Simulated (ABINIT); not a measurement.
Consider BaTiO3, space group P4mm.

```
Ba Ti O
1.0
     3.92952    0.00000    0.00000
     0.00000    3.92952    0.00000
     0.00000    0.00000    3.97844
Ba Ti O
1 1 3
Direct
  0.00000 0.00000 0.00136
  0.50000 0.50000 0.48879
  0.50000 0.50000 0.02242
  0.50000 0.00000 0.51522
  0.00000 0.50000 0.51522
```

Computed with ABINIT 10.8.3: DFT LDA, scalar-relativistic, plane waves, PseudoDojo norm-conserving pseudopotentials. Settings: cutoff 38 Ha, 6×6×6 k-mesh, nonlocal form spherical harmonics, fixed occupations, q point (0, 0, 0), field response on, tolvrs 1.00e-10.

The database entry behind the starting cell differs from later determinations by our own check (c/a about 0.6 % short), so it need not match the best structure at ambient conditions.

Question: What does the calculation give for the Born charge (rows field, columns displacement), before the sum rule?

Neutrality makes the Born charges add up to zero. The most electronegative element, O, alone carries negative charge. Symmetry leaves 4 kinds of site among the 5 atoms, and equivalent atoms share their principal values. Mean Born charge (rows field, columns displacement), before the sum rule: Ba1 2.77, Ti2 6.83, O3 -3.05, O4 -3.27 e.

Born charge (rows field, columns displacement), before the sum rule (e), principal values of the symmetric part by kind of site:

```
atom  atoms with these values    low  middle   high   mean
 Ba1                        1   2.75    2.75   2.81   2.77
 Ti2                        1   6.23    7.12   7.12   6.83
  O3                        1  -4.98   -2.09  -2.09  -3.05
  O4                        2  -5.64   -2.15  -2.03  -3.27
```

In full for Ti2:

```
7.12 0.00 0.00
0.00 7.12 0.00
0.00 0.00 6.23
```

Measured cost of this study's runs, whether or not they are used above (ABINIT, LDA, BaTiO3, 5 atoms, k-mesh 6×6×6, cutoff 38 Ha), all on 16 MPI ranks of Arm Neoverse V1, shared host:

| run | wall time |
| --- | --- |
| single point | 37 s |
| zone-centre linear response | 12 min |

Each time is that of one step. Some steps read the files of earlier runs, which need not all be listed here.

[Host names and launcher messages were left out of these logs when they were recorded.]

[Logs are printed without paths, hosts, clocks, repeated set-up lines and the standing remarks that a program may print on its own settings, such as how far it seeks lower states.]

[Hosts, paths, dates, database ids (printed as entryN), source tags and the programs' standing remarks are cut or masked in the printed files.]
